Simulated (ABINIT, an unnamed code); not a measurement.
## NbC (Niobocarbide): zone-centre phonons

Aim: the zone-centre modes of NbC (Niobocarbide).

Calculated with ABINIT 10.8.3; DFT PBE, scalar-relativistic, plane waves, PseudoDojo norm-conserving pseudopotentials.

### 1. The structure

Symmetry: Fm-3m, No. 225, cubic system. Conventional cell: a = 4.469 Å, b = 4.469 Å, c = 4.469 Å, α = 90.00°, β = 90.00°, γ = 90.00°. Nearest to Nb lie 6 C at 2.23 Å. Nearest to C lie 6 Nb at 2.23 Å. Farther neighbours are not listed.

### 2. A first look

A first run with smearing and empty bands tells whether the crystal has a gap, which decides between fixed occupations and smearing later on.

probe.abi reads:

```
# ground state
tolvrs 1.0d-08
prtden 1
prtwf 1

# basis, mesh and filling
ecut 37.0
ngkpt 8 8 8
nshiftk 1
shiftk 0.0 0.0 0.0
istwfk *1
occopt 7
tsmear 0.005
nband 15
nstep 100
diemac 9.0
prtebands 0
prtgsr 0

# cell and atoms
acell 5.971781949 5.971781949 5.971781949
rprim 
    0.0 0.7071067812 0.7071067812
    0.7071067812 0.0 0.7071067812
    0.7071067812 0.7071067812 0.0
ntypat 2
znucl 41 6
natom 2
typat 1 2
xred 
    0.0 0.0 0.0
    0.5 0.5 0.5
pp_dirpath "./pseudo"
pseudos "Nb.upf, C.upf"
```

Started as:

```bash
> OMP_NUM_THREADS=1 mpirun -n 16 abinit probe.abi > probe.log
```

Numbers of over 12 decimals in the logs are rounded to 6 here.

probe.abo, the main output file:

```text
[banners, grids, parts of the stress and lines that vanish by symmetry left out]
- input  file    -> probe.abi
- output file    -> probe.abo
- root for input  files -> probei
[...]
Symmetries : space group Fm -3 m (#225); Bravais cF (face-center cubic)
[...]
mpw =        1639          nfft =       46656          nkpt =          29
[...]
== DATASET  1 ==================================================================
[...]
-    --> not optimal distribution: autoparal keyword recommended in input file <--
[...]
cutoff_energies: {ecut:  37.0, pawecutdg:  -1.0, }
[...]
ETOT  1  -68.004197940203    -6.800E+01 1.015E-01 1.821E+03
 ETOT  2  -67.583485816433     4.207E-01 2.238E-02 4.180E+03
 ETOT  3  -68.347923754607    -7.644E-01 1.213E-02 7.834E+00
 ETOT  4  -68.348899668144    -9.759E-04 6.738E-03 3.688E+00
 ETOT  5  -68.348342736588     5.569E-04 1.845E-03 5.332E+00
[...]
ETOT  9  -68.349431117366    -7.081E-09 1.901E-05 9.241E-08
 ETOT 10  -68.349431117375    -9.621E-12 9.195E-06 8.647E-10
 At SCF step   10       vres2   =  8.65E-10 < tolvrs=  1.00E-08 =>converged.
[...]
sigma(1 1)= -9.63401909E-05  sigma(3 2)=  0.00000000E+00
  sigma(2 2)= -9.63401909E-05  sigma(3 1)=  0.00000000E+00
  sigma(3 3)= -9.63401909E-05  sigma(2 1)=  0.00000000E+00
[...]
convergence: {deltae: -9.621E-12, res2:  8.647E-10, residm:  9.195E-06, diffor: null, }
etotal    :  -6.83494311E+01
[...]
sigma(1 1)= -9.63401909E-05  sigma(3 2)=  0.00000000E+00
  sigma(2 2)= -9.63401909E-05  sigma(3 1)=  0.00000000E+00
  sigma(3 3)= -9.63401909E-05  sigma(2 1)=  0.00000000E+00
[...]
- sigma(1 1)= -2.83442627E+00  sigma(3 2)=  0.00000000E+00
- sigma(2 2)= -2.83442627E+00  sigma(3 1)=  0.00000000E+00
- sigma(3 3)= -2.83442627E+00  sigma(2 1)=  0.00000000E+00
[...]
fcart     -0.0000000000E+00 -0.0000000000E+00 -0.0000000000E+00
           strten     -9.6340190886E-05 -9.6340190886E-05 -9.6340190886E-05
================================================================================

[key lines of the parts left out:]
pressure_GPa:   2.8344E+00
```

Wall time 3.5 s (16 MPI ranks of Arm Neoverse V2, shared host); 55 s of CPU time.

This step gave:

* volume per atom: 11.16 Å³
* pressure: 2.834 GPa
* gap on the k-mesh: 0 eV

No gap opens on this mesh, so smearing is kept; the printed pressure holds the stress of the finite basis too.

### 3. Relaxing the cell and atoms

The harmonic expansion needs vanishing forces, and a free crystal bears no stress, so cell and atoms are brought to rest. Stress is more sensitive to the basis than forces are: the last 3 Ha under the cutoff are smoothed with ecutsm, and the cutoff is raised above that of the later runs.

relax.abi reads:

```
# relaxation
ionmov 2
optcell 2
dilatmx 1.08
ntime 40
tolmxf 1.0d-05
tolvrs 1.0d-14
prtwf 0
prtden 0
chksymtnons 0

# basis, mesh and filling
ecut 46.0
ecutsm 3.0
ngkpt 14 14 14
nshiftk 1
shiftk 0.0 0.0 0.0
istwfk *1
occopt 7
tsmear 0.01
nband 15
nstep 100
diemac 1000000.0
prtebands 0
prtgsr 0

# cell and atoms
acell 5.971781949 5.971781949 5.971781949
rprim 
    0.0 0.7071067812 0.7071067812
    0.7071067812 0.0 0.7071067812
    0.7071067812 0.7071067812 0.0
ntypat 2
znucl 41 6
natom 2
typat 1 2
xred 
    0.0 0.0 0.0
    0.5 0.5 0.5
pp_dirpath "./pseudo"
pseudos "Nb.upf, C.upf"
```

Started as:

```bash
> OMP_NUM_THREADS=1 mpirun -n 16 abinit relax.abi > relax.log
```

relax.abo, the main output file:

```text
[banners, grids, parts of the stress and lines that vanish by symmetry left out]
- input  file    -> relax.abi
- output file    -> relax.abo
- root for input  files -> relaxi
[...]
Symmetries : space group Fm -3 m (#225); Bravais cF (face-center cubic)
[...]
mpw =        2840          nfft =       64000          nkpt =         104
[...]
== DATASET  1 ==================================================================
[...]
cutoff_energies: {ecut:  46.0, pawecutdg:  -1.0, }
[...]
ETOT  1  -68.004012359675    -6.800E+01 1.337E-01 2.498E+03
 ETOT  2  -67.699141883590     3.049E-01 7.024E-02 4.837E+03
 ETOT  3  -68.348935825048    -6.498E-01 1.244E-02 1.065E+01
 ETOT  4  -68.349836441939    -9.006E-04 2.455E-02 4.936E+00
 ETOT  5  -68.349309715513     5.267E-04 8.667E-04 6.932E+00
[...]
At SCF step   12       vres2   =  4.29E-16 < tolvrs=  1.00E-14 =>converged.
[...]
sigma(1 1)= -1.23939621E-04  sigma(3 2)=  0.00000000E+00
  sigma(2 2)= -1.23939621E-04  sigma(3 1)=  0.00000000E+00
  sigma(3 3)= -1.23939621E-04  sigma(2 1)=  0.00000000E+00
[...]
convergence: {deltae: -8.669E-13, res2:  4.293E-16, residm:  1.354E-04, diffor: null, }
etotal    :  -6.83503506E+01
[...]
ETOT  1  -68.349808244433    -6.835E+01 3.473E-04 5.757E+00
[...]
At SCF step    9       vres2   =  1.45E-16 < tolvrs=  1.00E-14 =>converged.
[...]
sigma(1 1)= -7.60294784E-06  sigma(3 2)=  0.00000000E+00
  sigma(2 2)= -7.60294784E-06  sigma(3 1)=  0.00000000E+00
  sigma(3 3)= -7.60294784E-06  sigma(2 1)=  0.00000000E+00
[...]
convergence: {deltae: -4.121E-13, res2:  1.445E-16, residm:  1.085E-05, diffor: null, }
etotal    :  -6.83504605E+01
[...]
ETOT  1  -68.350458018663    -6.835E+01 1.290E-05 2.550E-02
[...]
At SCF step    8       vres2   =  2.41E-16 < tolvrs=  1.00E-14 =>converged.
[...]
sigma(1 1)= -1.14950209E-07  sigma(3 2)=  0.00000000E+00
  sigma(2 2)= -1.14950209E-07  sigma(3 1)=  0.00000000E+00
  sigma(3 3)= -1.14950209E-07  sigma(2 1)=  0.00000000E+00
[...]
convergence: {deltae: -7.105E-13, res2:  2.415E-16, residm:  2.891E-06, diffor: null, }
etotal    :  -6.83504609E+01
[...]
ETOT  1  -68.350460928510    -6.835E+01 1.661E-06 6.023E-06
[...]
ETOT  6  -68.350460929197     1.734E-12 6.808E-07 4.320E-14
 ETOT  7  -68.350460929198    -6.821E-13 2.446E-06 4.847E-17
 At SCF step    7       vres2   =  4.85E-17 < tolvrs=  1.00E-14 =>converged.
[...]
sigma(1 1)= -1.08927671E-10  sigma(3 2)=  0.00000000E+00
  sigma(2 2)= -1.08927674E-10  sigma(3 1)=  0.00000000E+00
  sigma(3 3)= -1.08927674E-10  sigma(2 1)=  0.00000000E+00
[...]
convergence: {deltae: -6.821E-13, res2:  4.847E-17, residm:  2.446E-06, diffor: null, }
etotal    :  -6.83504609E+01
[...]
At Broyd/MD step   4, gradients are converged :
[...]
sigma(1 1)= -1.08927671E-10  sigma(3 2)=  0.00000000E+00
  sigma(2 2)= -1.08927674E-10  sigma(3 1)=  0.00000000E+00
  sigma(3 3)= -1.08927674E-10  sigma(2 1)=  0.00000000E+00
[...]
- sigma(1 1)= -3.20476272E-06  sigma(3 2)=  0.00000000E+00
- sigma(2 2)= -3.20476282E-06  sigma(3 1)=  0.00000000E+00
- sigma(3 3)= -3.20476282E-06  sigma(2 1)=  0.00000000E+00
[...]
fcart     -0.0000000000E+00 -0.0000000000E+00 -0.0000000000E+00
           strten     -1.0892767070E-10 -1.0892767417E-10 -1.0892767417E-10
================================================================================

[key lines of the parts left out:]
pressure_GPa:   3.2048E-06
Total energy (etotal) [Ha]= -6.83504609291977E+01
```

Run time: 33 s. Hardware: 16 MPI ranks.

Relaxation path:

```csv
step,energy less that of the first step (eV),largest force (eV/Å),volume (Å³)
1,0.0000,0.0000,22.32
2,-0.0030,0.0000,22.56
3,-0.0030,0.0000,22.58
4,-0.0030,0.0000,22.58
```

```
conventional cell, symmetrised  before  after  change
                         a (Å)   4.469  4.487  +0.4 %
                         b (Å)   4.469  4.487  +0.4 %
                         c (Å)   4.469  4.487  +0.4 %
              volume (Å³/atom)   11.16  11.29  +1.2 %
```

Final coordinates:

```cif
data_structure
_symmetry_space_group_name_H-M 'P 1'
_symmetry_Int_Tables_number 1
_cell_length_a 3.1727
_cell_length_b 3.1727
_cell_length_c 3.1727
_cell_angle_alpha 60.000
_cell_angle_beta 60.000
_cell_angle_gamma 60.000
_cell_volume 22.58
loop_
_atom_site_label
_atom_site_type_symbol
_atom_site_fract_x
_atom_site_fract_y
_atom_site_fract_z
_atom_site_occupancy
Nb1 Nb 0.00000 0.00000 0.00000 1
C2 C 0.50000 0.50000 0.50000 1
```

Numbers from this step:

```
volume per atom : 11.29 Å³
pressure        : 3.20e-6 GPa
```

The volume changes by +1.2 % in this run and stands +1.2 % from the first cell.

### 4. Self-consistent run for the response

First-order wavefunctions inherit every error of the ground state, hence the very tight tolvrs. Smearing stays on, as the first look found no gap above 0.3 eV.

gs.abi reads:

```
# ground state
tolvrs 1.0d-16
prtden 1
prtwf 1

# basis, mesh and filling
ecut 37.0
ngkpt 16 16 16
nshiftk 1
shiftk 0.0 0.0 0.0
istwfk *1
occopt 7
tsmear 0.01
nband 15
nstep 100
diemac 1000000.0
prtebands 0
prtgsr 0

# cell and atoms
acell 5.995477153 5.995477153 5.995477153
rprim 
    0.0 0.7071067812 0.7071067812
    0.7071067812 0.0 0.7071067812
    0.7071067812 0.7071067812 0.0
ntypat 2
znucl 41 6
natom 2
typat 1 2
xred 
    0.0 0.0 0.0
    0.5 0.5 0.5
pp_dirpath "./pseudo"
pseudos "Nb.upf, C.upf"
```

Started as:

```bash
> OMP_NUM_THREADS=1 mpirun -n 16 abinit gs.abi > gs.log
```

gs.abo, the main output file:

```text
[banners, grids, parts of the stress and lines that vanish by symmetry left out]
- input  file    -> gs.abi
- output file    -> gs.abo
- root for input  files -> gsi
[...]
Symmetries : space group Fm -3 m (#225); Bravais cF (face-center cubic)
[...]
mpw =        1676          nfft =       46656          nkpt =         145
[...]
== DATASET  1 ==================================================================
[...]
cutoff_energies: {ecut:  37.0, pawecutdg:  -1.0, }
[...]
ETOT  1  -67.999913024040    -6.800E+01 1.503E-01 1.840E+03
 ETOT  2  -67.675572717259     3.243E-01 9.292E-02 3.632E+03
 ETOT  3  -68.348681509580    -6.731E-01 1.753E-02 7.828E+00
 ETOT  4  -68.349625758866    -9.442E-04 4.232E-03 3.689E+00
 ETOT  5  -68.349067268727     5.585E-04 1.889E-03 5.256E+00
[...]
ETOT 12  -68.350158166338     2.316E-12 3.234E-04 5.426E-16
 ETOT 13  -68.350158166339    -1.890E-12 3.011E-04 2.384E-17
 At SCF step   13       vres2   =  2.38E-17 < tolvrs=  1.00E-16 =>converged.
[...]
sigma(1 1)=  2.51693894E-05  sigma(3 2)=  0.00000000E+00
  sigma(2 2)=  2.51693894E-05  sigma(3 1)=  0.00000000E+00
  sigma(3 3)=  2.51693894E-05  sigma(2 1)=  0.00000000E+00
[...]
convergence: {deltae: -1.890E-12, res2:  2.384E-17, residm:  3.011E-04, diffor: null, }
etotal    :  -6.83501582E+01
[...]
sigma(1 1)=  2.51693894E-05  sigma(3 2)=  0.00000000E+00
  sigma(2 2)=  2.51693894E-05  sigma(3 1)=  0.00000000E+00
  sigma(3 3)=  2.51693894E-05  sigma(2 1)=  0.00000000E+00
[...]
- sigma(1 1)=  7.40509002E-01  sigma(3 2)=  0.00000000E+00
- sigma(2 2)=  7.40509002E-01  sigma(3 1)=  0.00000000E+00
- sigma(3 3)=  7.40509002E-01  sigma(2 1)=  0.00000000E+00
[...]
fcart     -0.0000000000E+00 -0.0000000000E+00 -0.0000000000E+00
           strten      2.5169389386E-05  2.5169389386E-05  2.5169389386E-05
================================================================================

[key lines of the parts left out:]
pressure_GPa:  -7.4051E-01
```

Wall time 11 s (16 MPI ranks); 3 min of CPU time.

Numbers from this step:

- pressure: -0.7405 GPa

The cell stands at -0.74 GPa: the relaxation ran with a smoothed and higher cutoff and on another k mesh.

(Part 1 of 3 ends here.)

[Host names and launcher messages were left out of these logs when they were recorded.]

[Logs are printed without paths, hosts, clocks, repeated set-up lines and the standing remarks that a program may print on its own settings, such as how far it seeks lower states.]

[Hosts, paths, dates, database ids (printed as entryN), source tags and the programs' standing remarks are cut or masked in the printed files.]
